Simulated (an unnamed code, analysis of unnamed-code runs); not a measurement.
# Al2ZnS4 (Fd-3m): Zn_i (4-fold void), q = +2

Wanted: the geometry of Zn_i (4-fold void) at charge +2 in Al2ZnS4 (Fd-3m), and the states that it brings. We take a cell of 56 host atoms with 1 Zn put in.

Calculated with the unnamed code; plane-wave PAW DFT, PBEsol; relaxation and single points of a defect supercell at fixed charge in a uniform background.

**1. The starting structure**

The cell holds 57 atoms: 16 Al, 9 Zn and 32 S. Its edges and angles: a = 9.974 Å, b = 9.974 Å, c = 9.974 Å, α = 90.0°, β = 90.0°, γ = 90.0°. It derives from Al2ZnS4 (space group Fd-3m). Nearest the centre at fractional (0.413, 0.125, 0.337): Zn57 at 0.00 Å, S25 at 2.22 Å, S47 at 2.22 Å, Zn17 at 2.23 Å, Zn23 at 2.23 Å, S33 at 2.64 Å, S30 at 2.64 Å, Al11 at 2.99 Å. The cell carries charge +2.

The host's dielectric constants go in as inputs: 6.54 for the electrons alone, 11.03 with the ions, from a response run on this crystal (DFPT, PBEsol) at that run's own cell.

The cell's shortest repeat is 10.0 Å.

**2. Geometry, PBEsol**

Random displacements of about 0.05 Å break the site symmetry at the start, so that the relaxation can reach a distorted minimum if there is one. Forces are taken at the zone centre alone. The cell holds 2 electrons fewer than the neutral one, with a uniform background that keeps it neutral on the whole.

qp2.relax_smeared/input.yaml

```yaml
crystal:
  lattice:
    - [9.97351626, 0.0, 0.0]
    - [0.0, 9.97351626, 0.0]
    - [0.0, 0.0, 9.97351626]
  atoms:
    - { symbol: Al, position: [0.375, 0.375, 0.625] }
    - { symbol: Al, position: [0.375, 0.875, 0.125] }
    - { symbol: Al, position: [0.875, 0.375, 0.125] }
    - { symbol: Al, position: [0.875, 0.875, 0.625] }
    - { symbol: Al, position: [0.375, 0.125, 0.875] }
    - { symbol: Al, position: [0.375, 0.625, 0.375] }
    - { symbol: Al, position: [0.875, 0.125, 0.375] }
    - { symbol: Al, position: [0.875, 0.625, 0.875] }
    - { symbol: Al, position: [0.125, 0.125, 0.625] }
    - { symbol: Al, position: [0.125, 0.625, 0.125] }
    - { symbol: Al, position: [0.625, 0.125, 0.125] }
    - { symbol: Al, position: [0.625, 0.625, 0.625] }
    - { symbol: Al, position: [0.125, 0.375, 0.875] }
    - { symbol: Al, position: [0.125, 0.875, 0.375] }
    - { symbol: Al, position: [0.625, 0.375, 0.375] }
    - { symbol: Al, position: [0.625, 0.875, 0.875] }
    - { symbol: Zn, position: [0.25, 0.25, 0.25] }
    - { symbol: Zn, position: [0.25, 0.75, 0.75] }
    - { symbol: Zn, position: [0.75, 0.25, 0.75] }
    - { symbol: Zn, position: [0.75, 0.75, 0.25] }
    - { symbol: Zn, position: [0.0, 0.0, 0.0] }
    - { symbol: Zn, position: [0.0, 0.5, 0.5] }
    - { symbol: Zn, position: [0.5, 0.0, 0.5] }
    - { symbol: Zn, position: [0.5, 0.5, 0.0] }
    - { symbol: S, position: [0.38407402, 0.11592598, 0.11592598] }
    - { symbol: S, position: [0.38407402, 0.61592598, 0.61592598] }
    - { symbol: S, position: [0.88407402, 0.11592598, 0.61592598] }
    - { symbol: S, position: [0.88407402, 0.61592598, 0.11592598] }
    - { symbol: S, position: [0.36592598, 0.36592598, 0.86592598] }
    - { symbol: S, position: [0.36592598, 0.86592598, 0.36592598] }
    - { symbol: S, position: [0.86592598, 0.36592598, 0.36592598] }
    - { symbol: S, position: [0.86592598, 0.86592598, 0.86592598] }
    - { symbol: S, position: [0.38407402, 0.38407402, 0.38407402] }
    - { symbol: S, position: [0.38407402, 0.88407402, 0.88407402] }
    - { symbol: S, position: [0.88407402, 0.38407402, 0.88407402] }
    - { symbol: S, position: [0.88407402, 0.88407402, 0.38407402] }
    - { symbol: S, position: [0.36592598, 0.13407402, 0.63407402] }
    - { symbol: S, position: [0.36592598, 0.63407402, 0.13407402] }
    - { symbol: S, position: [0.86592598, 0.13407402, 0.13407402] }
    - { symbol: S, position: [0.86592598, 0.63407402, 0.63407402] }
    - { symbol: S, position: [0.13407402, 0.36592598, 0.63407402] }
    - { symbol: S, position: [0.13407402, 0.86592598, 0.13407402] }
    - { symbol: S, position: [0.63407402, 0.36592598, 0.13407402] }
    - { symbol: S, position: [0.63407402, 0.86592598, 0.63407402] }
    - { symbol: S, position: [0.13407402, 0.13407402, 0.86592598] }
    - { symbol: S, position: [0.13407402, 0.63407402, 0.36592598] }
    - { symbol: S, position: [0.63407402, 0.13407402, 0.36592598] }
    - { symbol: S, position: [0.63407402, 0.63407402, 0.86592598] }
    - { symbol: S, position: [0.11592598, 0.38407402, 0.11592598] }
    - { symbol: S, position: [0.11592598, 0.88407402, 0.61592598] }
    - { symbol: S, position: [0.61592598, 0.38407402, 0.61592598] }
    - { symbol: S, position: [0.61592598, 0.88407402, 0.11592598] }
    - { symbol: S, position: [0.11592598, 0.11592598, 0.38407402] }
    - { symbol: S, position: [0.11592598, 0.61592598, 0.88407402] }
    - { symbol: S, position: [0.61592598, 0.11592598, 0.88407402] }
    - { symbol: S, position: [0.61592598, 0.61592598, 0.38407402] }
    - { symbol: Zn, position: [0.413281, 0.125, 0.336719] }
  host:
    repeats: [1, 1, 1]
    atoms:
      - { symbol: Al, position: [0.375, 0.375, 0.625] }
      - { symbol: Al, position: [0.375, 0.875, 0.125] }
      # ... 54 more atoms of the perfect host
total_charge: 2
basis:
  ecutwfc: 420
  xc_grid: 2
hamiltonian:
  xc: pbesol
  pseudopotentials: { kind: paw, paw: { folder: soft_1 }, xc_functional: pbe }
kpoints:
  mp_grid: { grid: [1, 1, 1] }
scf:
  occupations: { method: fermi_dirac, width: 0.01 }
  max_iter: 80
output:
  forces: true
  charged_corrections:
    epsilon: 6.54
    static_epsilon: 11.03
    defect_position: [0.413281, 0.125, 0.336719]
relax:
  f_tol: 0.01
  max_steps: 80
  random_displacement: { amplitude: 0.05, seed: 3652 }
checkpoint:
  write: "../qp2.relax_smeared.run"
  compress: false
  write_wavefunctions: true
  write_every: 100000
```

The run is started by

```bash
dft run input.yaml --threads 4 --pin off --max-ram 7536MiB --backend cpu --events-out ev --progress --plain --runs-dir out
```

Numbers of over 12 decimals in the logs are rounded to 6 here.

The program printed:

```text
[... repeated set-up lines and file paths are left out, and long positions are rounded to six places ...]
Engine: dft, aarch64-unknown-linux-gnu
Pseudopotentials: kind: paw
Pseudopotential: Al, paw, valence charge 3, recommended cutoff 420 eV (normal), soft_1/Al.paw
Pseudopotential: Zn, paw, valence charge 12, recommended cutoff 420 eV (normal), soft_1/Zn.paw
Pseudopotential: S, paw, valence charge 6, recommended cutoff 420 eV (normal), soft_1/S.paw
Functional definition: PBEsol
  exchange = pbesol_x
  correlation = pbesol_c
Crystal: 57 atoms, lattice volume = 992.076 Å³
Basis set: ecut = 420 eV, 19381 PW (Γ), exchange–correlation on 144×144×144 points (8 copies of the dense FFT grid, shifted against one another)
Bands: 230, of which v1, the nominal top of the filled ones, is band 173 counted from 1 (172 counted from 0)
Symmetry: 1 space group operations
k-points: 1
Non-local potential: Al, projectors of the file, l = 0: 2, l = 1: 2, l = 2: 1
Non-local potential: Zn, projectors of the file, l = 0: 2, l = 1: 2, l = 2: 3, l = 3: 1
Non-local potential: S, projectors of the file, l = 0: 2, l = 1: 2, l = 2: 1
PAW form: soft (Blöchl's): semilocal exchange-correlation on the pseudo side does not see the compensation charge
PAW frozen core: Al, regenerated for the run's functional, and the local potential with it (the file was generated under x = pbe(κ = 0.804, μ = 0.219515), c = pbe(β = 0.066725))
PAW frozen core: Zn, regenerated for the run's functional, and the local potential with it (the file was generated under x = pbe(κ = 0.804, μ = 0.219515), c = pbe(β = 0.066725))
PAW frozen core: S, regenerated for the run's functional, and the local potential with it (the file was generated under x = pbe(κ = 0.804, μ = 0.219515), c = pbe(β = 0.066725))
PAW one-centre angular grid: Al, 110 points (default); XC on 64 Gauss nodes
PAW one-centre angular grid: Zn, 590 points (default); XC on 64 Gauss nodes
PAW one-centre angular grid: S, 110 points (default); XC on 64 Gauss nodes
Initial density: superposition of atomic densities (chi_scale 0.1, normalization cell, long waves kept (reshape's long-wave potential 0.26 eV rms))
Initial wavefunctions: pseudopotential atomic-orbital guess
Functional: x = pbesol(κ = 0.804, μ = 0.123457), c = pbesol(β = 0.046)
SCF iter   1: F=—  HF=-66316.143511 eV  |F-HF|=—  |Δ(HF+E_count)|=         —  Δρ=6.21e-2  dr2=2.90e1  ethr=3.10e-3  ⟨swp⟩=9.0  Hψ=1339  notcnv=0  defer=28
preconditioner: auto → Resta (q_TF=auto, 2.289 Å⁻¹)  ε∞=4.7  [insulator: Δε(μ)=1.103 eV  Ē_g=11.400 eV  σ=0.010 eV  W_gap=1.00  n_scr=202 (ndim 8)  ℏωp=21.9 eV  f_vac=0.000  D(μ)=0.00/eV (n_scr^D=0)  ε∞_Penn≈4.7]
SCF iter   2: F=—  HF=-66308.543814 eV  |F-HF|=—  |Δ(HF+E_count)|=    7.60e0  Δρ=2.07e-2  dr2=4.02e0  ethr=3.10e-3  ⟨swp⟩=3.0  Hψ=416  notcnv=0  defer=52
SCF iter   3: F=—  HF=-66307.197269 eV  |F-HF|=—  |Δ(HF+E_count)|=    1.35e0  Δρ=1.31e-2  dr2=1.44e0  ethr=1.16e-3  ⟨swp⟩=2.0  Hψ=411  notcnv=0  defer=52
SCF iter   4: F=—  HF=-66306.960892 eV  |F-HF|=—  |Δ(HF+E_count)|=   2.36e-1  Δρ=5.90e-3  dr2=1.87e-1  ethr=4.15e-4  ⟨swp⟩=3.0  Hψ=329  notcnv=0  defer=52
SCF iter   5: F=—  HF=-66306.983046 eV  |F-HF|=—  |Δ(HF+E_count)|=   2.22e-2  Δρ=2.21e-3  dr2=2.79e-2  ethr=5.41e-5  ⟨swp⟩=3.0  Hψ=413  notcnv=0  defer=52
SCF iter   6: F=—  HF=-66306.975867 eV  |F-HF|=—  |Δ(HF+E_count)|=   7.18e-3  Δρ=1.13e-3  dr2=6.78e-3  ethr=8.06e-6  ⟨swp⟩=3.0  Hψ=465  notcnv=0  defer=52
SCF iter   7: F=—  HF=-66306.974418 eV  |F-HF|=—  |Δ(HF+E_count)|=   1.45e-3  Δρ=3.73e-4  dr2=1.00e-3  ethr=1.96e-6  ⟨swp⟩=2.0  Hψ=411  notcnv=0  defer=52
SCF iter   8: F=—  HF=-66306.976302 eV  |F-HF|=—  |Δ(HF+E_count)|=   1.88e-3  Δρ=9.70e-5  dr2=8.10e-5  ethr=2.90e-7  ⟨swp⟩=2.0  Hψ=322  notcnv=0  defer=52
SCF iter   9: F=—  HF=-66306.976342 eV  |F-HF|=—  |Δ(HF+E_count)|=   3.97e-5  Δρ=5.97e-5  dr2=1.95e-5  ethr=2.34e-8  ⟨swp⟩=2.0  Hψ=342  notcnv=0  defer=52
SCF iter  10: F=—  HF=-66306.976342 eV  |F-HF|=—  |Δ(HF+E_count)|=   3.33e-7  Δρ=2.72e-5  dr2=3.98e-6  ethr=5.64e-9  ⟨swp⟩=2.0  Hψ=304  notcnv=0  defer=52
SCF iter  11: F=-66306.976342 eV  HF=-66306.976342 eV  |F-HF|=5.86e-8  |Δ(HF+E_count)|=   3.73e-7  Δρ=4.80e-6  dr2=1.70e-7  ethr=7.23e-10  ⟨swp⟩=5.0  Hψ=778  notcnv=0
SCF 1 converged in 11 iterations: F = -66306.976342 eV  dr2 = 1.70e-7
  greatest PAW one-centre occupation: 0.987 electrons in one spin orbital (limit 2), on the Zn atom at site 56 (counted from 0), in its partial waves of l = 2
relax step   1: F+E_penalty+E_count = -66306.97634163 eV  Δ(F+E_penalty+E_count) = +0.000e0 eV  max|allowed force component| = 2.533e0 eV/Å  Δτ_max = 0.0000 Å  (11 SCF iters, dr2 threshold 2.50e-6 eV, accepted)
[... the SCF cycles and remarks between the steps are left out from here to the last step ...]
relax step   2: F+E_penalty+E_count = -66308.52058545 eV  Δ(F+E_penalty+E_count) = -1.544e0 eV  max|allowed force component| = 1.310e0 eV/Å  Δτ_max = 0.1227 Å  (7 SCF iters, dr2 threshold 1.00e-4 eV, accepted)
relax step   3: F+E_penalty+E_count = -66308.99025539 eV  Δ(F+E_penalty+E_count) = -4.697e-1 eV  max|allowed force component| = 3.543e-1 eV/Å  Δτ_max = 0.2000 Å  (6 SCF iters, dr2 threshold 1.00e-4 eV, accepted)
relax step   4: F+E_penalty+E_count = -66309.04540942 eV  Δ(F+E_penalty+E_count) = -5.515e-2 eV  max|allowed force component| = 4.246e-2 eV/Å  Δτ_max = 0.1969 Å  (7 SCF iters, dr2 threshold 9.18e-6 eV, accepted)
relax step   5: F+E_penalty+E_count = -66309.04703847 eV  Δ(F+E_penalty+E_count) = -1.629e-3 eV  max|allowed force component| = 1.352e-2 eV/Å  Δτ_max = 0.0534 Å  (7 SCF iters, dr2 threshold 1.13e-7 eV, accepted)
SCF iter   1: F=—  HF=-66309.046851 eV  |F-HF|=—  |Δ(HF+E_count)|=         —  Δρ=4.92e-4  dr2=1.41e-3  ethr=4.21e-6  ⟨swp⟩=7.0  Hψ=813  notcnv=0  defer=44
SCF iter   2: F=—  HF=-66309.046334 eV  |F-HF|=—  |Δ(HF+E_count)|=   5.17e-4  Δρ=2.53e-4  dr2=3.18e-4  ethr=4.08e-7  ⟨swp⟩=2.0  Hψ=342  notcnv=0  defer=39
SCF iter   3: F=—  HF=-66309.046221 eV  |F-HF|=—  |Δ(HF+E_count)|=   1.13e-4  Δρ=3.30e-5  dr2=6.19e-6  ethr=9.20e-8  ⟨swp⟩=3.0  Hψ=338  notcnv=0  defer=39
SCF iter   4: F=—  HF=-66309.047194 eV  |F-HF|=—  |Δ(HF+E_count)|=   9.73e-4  Δρ=2.62e-5  dr2=3.56e-6  ethr=1.79e-9  ⟨swp⟩=3.0  Hψ=428  notcnv=0  defer=39
SCF iter   5: F=—  HF=-66309.047193 eV  |F-HF|=—  |Δ(HF+E_count)|=   1.58e-6  Δρ=3.17e-6  dr2=1.02e-7  ethr=2.89e-11  ⟨swp⟩=4.0  Hψ=1030  notcnv=0
SCF iter   6: F=-66309.047193 eV  HF=-66309.047193 eV  |F-HF|=1.06e-8  |Δ(HF+E_count)|=   4.70e-9  Δρ=1.12e-6  dr2=1.48e-8  ethr=2.89e-11  ⟨swp⟩=4.0  Hψ=721  notcnv=0
SCF 6 converged in 6 iterations: F = -66309.047193 eV  dr2 = 1.48e-8
relax step   6: F+E_penalty+E_count = -66309.04719251 eV  Δ(F+E_penalty+E_count) = -1.540e-4 eV  max|allowed force component| = 1.471e-3 eV/Å  Δτ_max = 0.0158 Å  (6 SCF iters, accepted)
NSCF: frozen V_eff on 1 k-points
the band table was solved once a step of the walk had ended and its energy, with any forces and stress, was formed, with the checks that follow a solve (1123 applications of the Hamiltonian). They found nothing against the state; [...]
SCF converged after 6 iterations
Free energy (F): -66309.047193 eV
Harris-Foulkes:  -66309.047193 eV  (|F-HF|=1.06e-8)
Internal energy: -66309.047193 eV  (E = F + TS)
E sigma→0 (E₀):  -66309.047193 eV
Fermi energy:    7.253379 eV
--- Per-component energies (eV) ---
  E_band       = 366.081132
  E_kinetic    = 5133.511751
  E_local      = -24900.318741  (includes V_loc(G=0)·N_el)
  E_nonlocal   = 8633.195881
  E_hartree    = 9617.041170
  E_xc         = -4133.628887
  E_vxc        = -3601.068170  (∫ρ·V_xc dr)
  E_paw        = -42993.477909  (= ΣΔE_a)
  E_vpaw       = -4133.313749  (= ΣTr[D̂ρ^β])
  E_aug_tail   = -0.002192  (compensation charges beyond the density's cutoff)
  E_ewald      = -17674.833074
  E_core_change = 9.464808  (= ΣΔE_core)
  E_smearing   = -0.000000  (= −TS)
  E_closure    = 0.000000  (closes the sum)
  E_deformation_potential = 27.235010  (in the stress; not in F)
  Σ components = -66309.047193   (vs F -66309.047193, Δ=0.00e0)
--- Forces (eV/Å), atoms counted from 1 ---
  atom   1  Al     0.00007544     0.00060373     0.00054270
  atom   2  Al     0.00013765    -0.00048405    -0.00043742
  [... 8 atoms left out ...]
  atom  11  Al     0.00041846     0.00000751    -0.00045146
  [... 5 atoms left out ...]
  atom  17  Zn    -0.00085925     0.00120216    -0.00147050
  [... 5 atoms left out ...]
  atom  23  Zn     0.00132347    -0.00100259     0.00078569
  [... 1 atom left out ...]
  atom  25  S      0.00010676     0.00003238     0.00128855
  [... 4 atoms left out ...]
  atom  30  S      0.00011708     0.00111061     0.00008724
  [... 2 atoms left out ...]
  atom  33  S     -0.00009072    -0.00096616    -0.00015133
  [... 3 atoms left out ...]
  atom  37  S      0.00026826    -0.00031219    -0.00095830
  [... 9 atoms left out ...]
  atom  47  S     -0.00127152     0.00007343    -0.00012885
  [... 5 atoms left out ...]
  atom  53  S      0.00091198     0.00025379    -0.00022791
  [... 3 atoms left out ...]
  atom  57  Zn    -0.00110734    -0.00032757     0.00100008
  max |Σ_I F_I| component: 1.45e-5 eV/Å
--- Charged-cell corrections in eV (Makov–Payne, q = +2.000 e, ε = 11.030) ---
  F (periodic)     = -66309.047193  (uncorrected; the corrections below are reported, never added to it)
  E_corr1          = +0.742785  (monopole, q²α_M/2εL)
  F Makov-Payne    = -66308.304408  (F + E_corr1; no measured alignment; for a localised charge, not one spread in a band: unchecked)
  no potential alignment in this run, which stands beside a crystal: run the host's input off dft write-host-input, and read the two finished runs by dft place-levels (neither reads a slab, a wire or a sheet, whose cell leaves a vacuum)
--- Band table (eV) ---
  k-point 0: bands = ["-7.5386", "-6.7419", "-6.7157", "-6.7064", [... 222 left out ...] "13.6932", "13.7761", "13.7762", "13.7965"]
--- Relaxed structure (6 steps of the walk, 6 accepted, 0 SCFs on fresh bases) ---
  F+E_penalty+E_count = -66309.04719251 eV   max|allowed force component| = 1.471e-3 eV/Å
  atoms:
    - { symbol: Al, position: [0.375452, 0.377787, 0.627443] }
    - { symbol: Al, position: [0.375450, 0.871073, 0.120729] }
    [... 8 atoms left out ...]
    - { symbol: Al, position: [0.628837, 0.124418, 0.120736] }
    [... 5 atoms left out ...]
    - { symbol: Zn, position: [0.232663, 0.267075, 0.231529] }
    [... 5 atoms left out ...]
    - { symbol: Zn, position: [0.518019, -0.018277, 0.516883] }
    [... 1 atom left out ...]
    - { symbol: S, position: [0.382564, 0.117309, 0.121153] }
    [... 4 atoms left out ...]
    - { symbol: S, position: [0.368322, 0.871506, 0.366976] }
    [... 2 atoms left out ...]
    - { symbol: S, position: [0.382583, 0.377347, 0.381238] }
    [... 3 atoms left out ...]
    - { symbol: S, position: [0.368306, 0.131573, 0.627001] }
    [... 9 atoms left out ...]
    - { symbol: S, position: [0.628423, 0.131524, 0.367007] }
    [... 5 atoms left out ...]
    - { symbol: S, position: [0.122575, 0.117264, 0.381266] }
    [... 3 atoms left out ...]
    - { symbol: Zn, position: [0.375880, 0.124502, 0.373767] }
```

It took 36 s on 4 threads of Arm Neoverse V1, shared host; peak memory 1.1 GiB; 2.3 min of CPU time.

The steps of the relaxation:

| step | energy less that of the first step (eV) | largest force component (eV/Å) |
| --- | --- | --- |
| 1 | 0.0000 | 2.5331 |
| 2 | -1.5442 | 1.3096 |
| 3 | -2.0139 | 0.3543 |
| 4 | -2.0691 | 0.0425 |
| 5 | -2.0707 | 0.0135 |
| 6 | -2.0709 | 0.0015 |

The atoms that moved most (Å, from the sites as typed, ahead of the random displacement, the mean shift of all atoms taken out):

| atom | dx | dy | dz | length |
| --- | --- | --- | --- | --- |
| Zn57 | -0.371 | 0.001 | 0.372 | 0.525 |
| Zn17 | -0.171 | 0.176 | -0.182 | 0.305 |
| Zn23 | 0.182 | -0.177 | 0.171 | 0.305 |
| S49 | -0.084 | 0.091 | -0.098 | 0.158 |
| S44 | 0.098 | -0.091 | 0.084 | 0.158 |
| S53 | 0.068 | 0.019 | -0.026 | 0.075 |
| S37 | 0.026 | -0.019 | -0.068 | 0.075 |
| Al13 | -0.016 | 0.022 | -0.067 | 0.072 |

The largest force component ends at 0.0015 eV/Å, within the tolerance of 0.01 eV/Å. The energy fell by 2.07 eV, counted from the randomly displaced start.

Neighbours of Zn57 at the end:

| atom | distance (Å) |
| --- | --- |
| Zn17 | 2.465 |
| Zn23 | 2.465 |
| S47 | 2.521 |
| S25 | 2.521 |
| S33 | 2.524 |
| S30 | 2.525 |
| S37 | 2.528 |
| S53 | 2.528 |

(Part 1 of 2 ends here.)

[Logs are printed without paths, hosts, clocks, repeated set-up lines and the standing remarks that a program may print on its own settings, such as how far it seeks lower states.]

[Hosts, paths, dates, database ids (printed as entryN), source tags and the programs' standing remarks are cut or masked in the printed files.]

[A defect's name tells the site on which it was built; relaxed atoms can leave that site.]

[For some hosts the program warned that the k-mesh of the response run may be too coarse for force constants and the static dielectric constant; such warnings are not shown here.]
